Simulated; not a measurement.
# Bands, cutoff and cost in G0W0 for Na3MoO4Cl (P4/nmm)

Wanted: a G0W0 gap for Na3MoO4Cl (P4/nmm) that is converged in bands and cutoff, or an estimate of the limit.

Calculated with an electronic-structure code; G0W0 on PBE, plane waves, PAW; PAW set soft_1.

Most raw output is cut from this account.

## (1) The starting structure

It takes space group P4/nmm (No. 129, tetragonal). Conventional cell: a = 7.494 Å, b = 7.494 Å, c = 5.341 Å, α = 90.00°, β = 90.00°, γ = 90.00°. Na has 4 O at 2.50 Å and 2 Cl at 2.78 Å nearest. Nearest to Na lie 4 O at 2.35 Å and 2 Cl at 2.58 to 2.76 Å. Mo has 4 O at 1.78 Å nearest. Nearest to Cl lie 6 Na at 2.58 to 2.78 Å. Nearest to O lie 1 Mo at 1.78 Å and 3 Na at 2.35 to 2.50 Å. Farther neighbours and most contacts between anions are not listed.

Geometry: measured cell, ions relaxed with PBE. The runs that relaxed it are not among those shown.

## (2) 165 empty bands, screening to 39 eV

Now the one-shot GW correction: screening in the RPA, then the self-energy of the levels asked for. This step takes PAW set soft_1 files.

input.yaml reads:

```yaml
crystal:
  lattice:
    - [7.4942, 0.0, 0.0]
    - [0.0, 7.4942, 0.0]
    - [0.0, 0.0, 5.3409]
  atoms:
    - { symbol: Na, position: [0.75, 0.75, 0.0] }
    - { symbol: Na, position: [0.75, 0.25, 0.0] }
    - { symbol: Na, position: [0.25, 0.25, 0.0] }
    - { symbol: Na, position: [0.25, 0.75, 0.0] }
    - { symbol: Na, position: [0.5, 0.0, 0.6389095619] }
    - { symbol: Na, position: [0.0, 0.5, 0.3610904381] }
    - { symbol: Mo, position: [0.0, 0.0, 0.5] }
    - { symbol: Mo, position: [0.5, 0.5, 0.5] }
    - { symbol: Cl, position: [0.5, 0.0, 0.155433647] }
    - { symbol: Cl, position: [0.0, 0.5, 0.844566353] }
    - { symbol: O, position: [0.810272275, 0.0, 0.7004856242] }
    - { symbol: O, position: [0.5, 0.310272275, 0.7004856242] }
    - { symbol: O, position: [0.189727725, 0.0, 0.7004856242] }
    - { symbol: O, position: [0.5, 0.689727725, 0.7004856242] }
    - { symbol: O, position: [0.310272275, 0.5, 0.2995143758] }
    - { symbol: O, position: [0.0, 0.189727725, 0.2995143758] }
    - { symbol: O, position: [0.689727725, 0.5, 0.2995143758] }
    - { symbol: O, position: [0.0, 0.810272275, 0.2995143758] }
kpoints:
  mp_grid: { grid: [2, 2, 4] }
hamiltonian:
  xc: pbe
  pseudopotentials: { kind: paw, paw: { folder: soft_1 } }
scf:
  occupations: { method: fixed }
gw:
  n_empty_bands: 165
  ecut_chi: 39
  qp_bands: [v4, c4]
  qp_kpoints: band_edges
  screening: { model: contour_deformation }
```

Launch:

```
dft run input.yaml --threads 2 --pin off --max-ram 92160MiB --backend cuda --events-out ev --progress --plain --runs-dir out --devices 1 --max-vram 13GiB
```

The job ended after 21 s (1 × NVIDIA H100 80GB HBM3 (shared by 6 runs) with 2 threads of AMD EPYC 7R13 (Zen 3), shared host; peak memory 1.4 GiB).

Numbers from this step:

| Quantity | Value |
| --- | --- |
| bands summed | 237 |
| RPA ε∞ on this mesh (eigenvalues) | 2.512, 2.512, 2.522 |
| plane waves in the screening matrix | 161 |
| q-points in the mesh | 16 |
| G0W0 gap on the mesh | 7.373 eV |
| k of the valence top | -0.5, -0.5, -0.5 |
| k of the conduction bottom | 0, 0, 0 |
| starting gap on the mesh | 4.314 eV |
| Z at the valence top | 0.7628 |
| Z at the conduction bottom | 0.8178 |
| least direct G0W0 gap on the computed points | 7.381 eV |

The gap on the mesh goes from 4.31 eV to 7.37 eV, a correction of +3.06 eV, though a band edge has moved to another state.

## (3) 469 empty bands, screening to 78 eV

Bands and screening cutoff are moved together, since each hides the error of the other.

input.yaml, as its differences from that of step 2:

```diff
@@ -32,4 +32,4 @@
 gw:
-  n_empty_bands: 165
-  ecut_chi: 39
+  n_empty_bands: 469
+  ecut_chi: 78
   qp_bands: [v4, c4]
```

Run time: 41 s. Hardware: 1 × NVIDIA H100 80GB HBM3 (shared by 6 runs) with 2 threads; peak memory 1.8 GiB.

This step gave:

```yaml
bands_summed: 541
rpa_eps_infinity_on_this_mesh_eigenvalues: 2.523, 2.523, 2.533
plane_waves_in_the_screening_matrix: 487
q_points_in_the_mesh: 16
g0w0_gap_on_the_mesh: 7.099 eV
k_of_the_valence_top: -0.5, -0.5, -0.5
k_of_the_conduction_bottom: 0, 0, 0
starting_gap_on_the_mesh: 4.314 eV
z_at_the_valence_top: 0.7526
z_at_the_conduction_bottom: 0.8110
least_direct_g0w0_gap_on_the_computed_points: 7.117 eV
```

Against the run with 2×2×4 mesh, 165 empty bands, screening to 39 eV, PAW set soft_1 files, the gap moves by −0.27 eV.

## (4) 1009 empty bands, screening to 130 eV

input.yaml, as its differences from that of step 3:

```diff
@@ -32,4 +32,4 @@
 gw:
-  n_empty_bands: 469
-  ecut_chi: 78
+  n_empty_bands: 1009
+  ecut_chi: 130.0
   qp_bands: [v4, c4]
```

Run time: 54 s. Hardware: 1 × NVIDIA H100 80GB HBM3 (shared by 6 runs) with 2 threads; peak memory 3.2 GiB.

This step gave:

| Property | Result |
| --- | --- |
| bands summed | 1081 |
| RPA ε∞ on this mesh (eigenvalues) | 2.518, 2.518, 2.529 |
| plane waves in the screening matrix | 1001 |
| G0W0 gap on the mesh | 7.084 eV |
| k of the valence top | -0.5, -0.5, -0.5 |
| k of the conduction bottom | 0, 0, 0 |
| starting gap on the mesh | 4.314 eV |
| least direct G0W0 gap on the computed points | 7.102 eV |

Against the run with 2×2×4 mesh, 469 empty bands, screening to 78 eV, PAW set soft_1 files, the gap moves by −0.016 eV.

## (5) Changing the k mesh: 2×2×2 mesh, 469 empty bands, screening to 78 eV, PAW set soft_1 files

A second mesh at equal bands and cutoff isolates the sampling error. Bands and cutoff differ from the step before, so it is read against an earlier run that matches them.

input.yaml, as its differences from that of step 4:

```diff
@@ -25,3 +25,3 @@
 kpoints:
-  mp_grid: { grid: [2, 2, 4] }
+  mp_grid: { grid: [2, 2, 2] }
 hamiltonian:
@@ -32,4 +32,4 @@
 gw:
-  n_empty_bands: 1009
-  ecut_chi: 130.0
+  n_empty_bands: 469
+  ecut_chi: 78
   qp_bands: [v4, c4]
```

Elapsed: 20 s, on 1 × NVIDIA H100 80GB HBM3 (shared by 6 runs) with 2 threads; peak memory 1.6 GiB.

This step gave:

```yaml
bands_summed: 541
rpa_eps_infinity_on_this_mesh_eigenvalues: 2.522, 2.522, 2.546
plane_waves_in_the_screening_matrix: 487
g0w0_gap_on_the_mesh: 7.106 eV
k_of_the_valence_top: -0.5, -0.5, -0.5
k_of_the_conduction_bottom: 0, 0, 0
starting_gap_on_the_mesh: 4.313 eV
least_direct_g0w0_gap_on_the_computed_points: 7.123 eV
```

Against the run with 2×2×4 mesh, 469 empty bands, screening to 78 eV, PAW set soft_1 files, the gap moves by +0.007 eV.

## (6) Changing the frequency model: 2×2×4 mesh, 1009 empty bands, screening to 130 eV, plasmon pole, PAW set soft_1 files

A plasmon pole stands in for the full frequency dependence of the screening; this run shows what that costs in accuracy. Bands and cutoff differ from the step before, so it is read against an earlier run that matches them.

input.yaml, as its differences from that of step 5:

```diff
@@ -25,3 +25,3 @@
 kpoints:
-  mp_grid: { grid: [2, 2, 2] }
+  mp_grid: { grid: [2, 2, 4] }
 hamiltonian:
@@ -32,6 +32,6 @@
 gw:
-  n_empty_bands: 469
-  ecut_chi: 78
+  n_empty_bands: 1009
+  ecut_chi: 130.0
   qp_bands: [v4, c4]
   qp_kpoints: band_edges
-  screening: { model: contour_deformation }
+  screening: { model: godby_needs }
```

The job ended after 1.7 min (1 × NVIDIA H100 80GB HBM3 (shared by 6 runs) with 2 threads; peak memory 4.9 GiB; 2.7 min of CPU time).

Numbers from this step:

| Item | Value |
| --- | --- |
| bands summed | 1081 |
| plasmon-pole fit frequency | 25.73 eV |
| RPA ε∞ on this mesh (eigenvalues) | 2.518, 2.518, 2.529 |
| plane waves in the screening matrix | 1001 |
| G0W0 gap on the mesh | 7.165 eV |
| k of the valence top | -0.5, -0.5, -0.5 |
| k of the conduction bottom | 0, 0, 0 |
| starting gap on the mesh | 4.314 eV |
| least direct G0W0 gap on the computed points | 7.181 eV |

Against the run with 2×2×4 mesh, 1009 empty bands, screening to 130 eV, PAW set soft_1 files, the gap moves by +0.08 eV.

## (7) Changing the files and raising the bands: 2×2×4 mesh, 1496 empty bands, screening to 169 eV, hard PAW files

Other atomic data (hard PAW) test the pseudisation: the cutoff goes from 420 to 930 eV, with the same valence electrons. Bands and screening cutoff change too, so the step is no clean test of the files.

This step: G0W0 on PBE, plane waves, PAW.

input.yaml, as its differences from that of step 6:

```diff
@@ -28,3 +28,3 @@
   xc: pbe
-  pseudopotentials: { kind: paw, paw: { folder: soft_1 } }
+  pseudopotentials: { kind: paw, source: dft }
 scf:
@@ -32,6 +32,6 @@
 gw:
-  n_empty_bands: 1009
-  ecut_chi: 130.0
+  n_empty_bands: 1496
+  ecut_chi: 169.0
   qp_bands: [v4, c4]
   qp_kpoints: band_edges
-  screening: { model: godby_needs }
+  screening: { model: contour_deformation }
```

Elapsed: 2 min, on 1 × NVIDIA H100 80GB HBM3 (shared by 6 runs) with 2 threads; peak memory 8.3 GiB.

This step gave:

```yaml
bands_summed: 1568
rpa_eps_infinity_on_this_mesh_eigenvalues: 2.521, 2.521, 2.532
plane_waves_in_the_screening_matrix: 1507
g0w0_gap_on_the_mesh: 7.100 eV
k_of_the_valence_top: -0.5, -0.5, -0.5
k_of_the_conduction_bottom: 0, 0, 0
starting_gap_on_the_mesh: 4.314 eV
least_direct_g0w0_gap_on_the_computed_points: 7.118 eV
```

Against the run with 2×2×4 mesh, 1009 empty bands, screening to 130 eV, PAW set soft_1 files, the gap moves by +0.016 eV.

## (8) Side by side

Times are wall times on 1 × NVIDIA H100 80GB HBM3 (shared by 6 runs) with 2 threads of AMD EPYC 7R13 (Zen 3), shared host, good to a factor of about two.

```
 mesh           files            frequency  bands summed  cutoff (eV)  start (eV)  G0W0 (eV)     time  host memory (GiB)
2×2×4  PAW set soft_1  contour deformation           237           39       4.314      7.373     21 s                1.4
2×2×4  PAW set soft_1  contour deformation           541           78       4.314      7.099     41 s                1.8
2×2×4  PAW set soft_1  contour deformation          1081          130       4.314      7.084     54 s                3.2
2×2×2  PAW set soft_1  contour deformation           541           78       4.313      7.106     20 s                1.6
2×2×4  PAW set soft_1         plasmon pole          1081          130       4.314      7.165  1.7 min                4.9
2×2×4        hard PAW  contour deformation          1568          169       4.314      7.100    2 min                8.3
```

How the two edges are built up, in eV (the quasiparticle level is the starting level plus Σx plus Σc less Vxc):

```
       run               edge  start      Σx     Σc     Vxc     Z    QP
 237 bands        valence top   2.40  -25.32   4.39  -20.09  0.76  1.56
 237 bands  conduction bottom   6.78  -13.19  -3.14  -18.49  0.82  8.94
 541 bands        valence top   2.40  -25.32   4.32  -20.09  0.75  1.49
 541 bands  conduction bottom   6.78  -13.19  -3.49  -18.49  0.81  8.59
1081 bands        valence top   2.40  -25.32   4.12  -20.09  0.75  1.30
1081 bands  conduction bottom   6.78  -13.19  -3.70  -18.49  0.81  8.38
```

 Where G0W0 reorders the edges (237 bands, 541 bands and 1081 bands), the two states listed lie further apart at the start than the starting gap.

## (9) Results

```json
{
  "237 bands, 39 eV": "7.373 eV",
  "541 bands, 78 eV": "7.099 eV",
  "1081 bands, 130 eV": "7.084 eV",
  "mesh and start": "2×2×4, PBE"
}
```

What this shows: From 237 to 1081 bands the gap moves by −0.29 eV while the time grows 2.5-fold. Σc changes by −0.27 eV at the valence top and −0.56 eV at the conduction bottom, so the conduction edge carries most of the change. The states at the edges change along the series or lie close to crossing, so no limit is drawn from it. On the 2×2×2 mesh in place of 2×2×4 the gap differs by +0.01 eV, of which −0.0004 eV is already in the start. The plasmon-pole model gives +0.08 eV against contour deformation, 3 % of the correction, and saved no time in this program. With hard PAW files and 1568 bands the gap is 7.10 eV. The 2×2×4 mesh is coarse for this cell (its supercell is 15 Å along the shortest edge). The RPA ε∞ on it, from the PBE start, is 2.52 and 2.53; such meshes misread the long-range screening, most where the gap is narrow. The many-body steps are scalar-relativistic: spin-orbit coupling is not in them.

[Paths, hosts, dates, memory and timing lines, banners, echoed tables and standing remarks are left out of the program output.]

[Logs are printed without paths, hosts, clocks, repeated set-up lines and the standing remarks that a program may print on its own settings, such as how far it seeks lower states.]

[Runs of the session that timed out or met a known fault of the program may be left out.]

[Cells called generated may have been cut or substituted from an entry of the Crystallography Open Database or the Materials Project.]

[Hosts, paths, dates, database ids (printed as entryN), source tags and the programs' standing remarks are cut or masked in the printed files.]
